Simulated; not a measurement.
**YbZn (Pm-3m): phonons and vibrational spectra**

The structure is cubic, space group Pm-3m (No. 221). Conventional cell: a = 3.498 Å, b = 3.498 Å, c = 3.498 Å, α = 90.00°, β = 90.00°, γ = 90.00°. Yb has 8 Zn at 3.03 Å nearest. Nearest to Zn lie 8 Yb at 3.03 Å. Farther neighbours are not listed.

```
Yb Zn
1.0
     3.49790    0.00000    0.00000
     0.00000    3.49790    0.00000
     0.00000    0.00000    3.49790
Yb Zn
1 1
Direct
  0.00000 0.00000 0.00000
  0.50000 0.50000 0.50000
```

```
method                                                  : DFT PBEsol, scalar-relativistic, plane waves, PAW
program                                                 : unnamed code
settings of one run                                     : cutoff 420 eV, 12×12×12 k-mesh, 4×4×4 q-mesh, Methfessel-Paxton occupations, smearing width 0.2 eV
cost                                                    : 5 runs, 93 s in all on 8 threads of AMD EPYC 9R45, shared host (the runs of this entry)
notes                                                   : With no gap, or one that is small against the smearing, the frequencies hang on the k mesh and the smearing, most of all near Kohn anomalies. The phonon runs are without spin polarisation, although Yb often carries a moment. The 4f shell is treated without a U, so valence and screening may be off. Spin-orbit coupling is left out, which can matter for the heavy elements here. These are harmonic frequencies at zero temperature: anharmonic shifts, linewidths and thermal expansion are left out.
space group after relaxation (within 0.01 Å)            : Pm-3m
volume per atom                                         : 21.4 Å³
electronic character                                    : no gap on this mesh
highest optical mode at the zone centre (no LO-TO term) : 138 cm⁻¹
lowest optical zone-centre mode                         : 138 cm⁻¹
lowest mode on the q mesh (acoustic modes at Γ apart)   : 39.4 cm⁻¹
highest frequency on the path or at a solved wavevector : 138 cm⁻¹
zero-point energy per atom                              : 17.8 meV
heat capacity at 300 K                                  : 24.5 J/(mol atoms K)
vibrational entropy at 300 K                            : 46.3 J/(mol atoms K)
Debye temperature (second moment)                       : 187 K
imaginary modes on the 4×4×4 q mesh                     : none
```

The structure is a minimum as far as tested: no mode is imaginary at the 10 irreducible wavevectors of the 4×4×4 mesh, and the softest away from the acoustic zeros lies at 39 cm⁻¹. The optical modes at Γ form one degenerate level at 138 cm⁻¹.

[Logs are printed without paths, hosts, clocks, repeated set-up lines and the standing remarks that a program may print on its own settings, such as how far it seeks lower states.]

[Hosts, paths, dates, database ids (printed as entryN), source tags and the programs' standing remarks are cut or masked in the printed files.]
